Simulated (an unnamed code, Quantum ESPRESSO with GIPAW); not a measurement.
# AlPO4: working out the 17O quadrupolar coupling

A plane-wave PAW calculation (PBEsol, the unnamed code) gives this electric field gradient, in 10²¹ V/m² and Cartesian axes, at one O site of AlPO4 (atom 11; bridging Al-O-P, 180°; site symmetry 3m):

```
     -4.7763        0.0000        0.0000
      0.0000       -4.7763        0.0000
      0.0000        0.0000        9.5525
```

17O has spin 5/2, Q = -0.02558 barn and |γ|/2π = 5.7742 MHz/T. The cell is the P6_3mc form of a database entry, atoms relaxed, static and at 0 K. The PAW files were made for PBE.

**Task.** Find C_Q, η_Q and ν_Q, and the shift and width of the central transition under fast MAS at 9.4 T and 11.7 T.

1. The tensor is symmetric and traceless. Its eigenvalues, ordered by size, are V_xx = -4.7763, V_yy = -4.7763 and V_zz = 9.5525.

2. η_Q = (V_xx − V_yy)/V_zz = 0.000.

3. C_Q = eQV_zz/h. One unit of 10²¹ V/m² with one barn gives 24.18 MHz, so C_Q = 24.18 × −0.02558 × 9.5525 = -5.908 MHz. A spectrum shows its size, not its sign.

4. ν_Q = 3C_Q/[2I(2I−1)] = 0.886 MHz in size, and P_Q = |C_Q|√(1 + η²/3) = 5.908 MHz.

5. The resonances lie at ν0 = 54.28 and 67.56 MHz, so ν_Q/ν0 is 0.016 at most and second order holds. The centre of gravity moves by δ_Q = −(3/40)(P_Q/ν0)² F × 10⁶ ppm, with F = [I(I+1) − 3/4]/[I²(2I−1)²] = 0.08: -71.1 ppm at 9.4 T and -45.9 ppm at 11.7 T.

6. Summing the second-order term over orientations gives a full width of 152 ppm (8.3 kHz) and 98.3 ppm (6.6 kHz). In ppm both fall as 1/B²: (9.4/11.7)² = 0.645. The spinning rate must pass the static width for this shape to show cleanly.

Run time: 1.5 s on 4 threads of Arm Neoverse V2, shared host (unnamed code, SCF and fields at the nuclei, PBEsol, AlPO4, 12 atoms, k-mesh 4×4×2, cutoff 420 eV).

[Banner, clock, file and message-heading lines were taken out of the pw.x and gipaw.x logs.]

[Logs are printed without paths, hosts, clocks, repeated set-up lines and the standing remarks that a program may print on its own settings, such as how far it seeks lower states.]

[Hosts, paths, dates, database ids (printed as entryN), source tags and the programs' standing remarks are cut or masked in the printed files.]

[This study's Quantum ESPRESSO runs used a patched development version (8.0dev).]
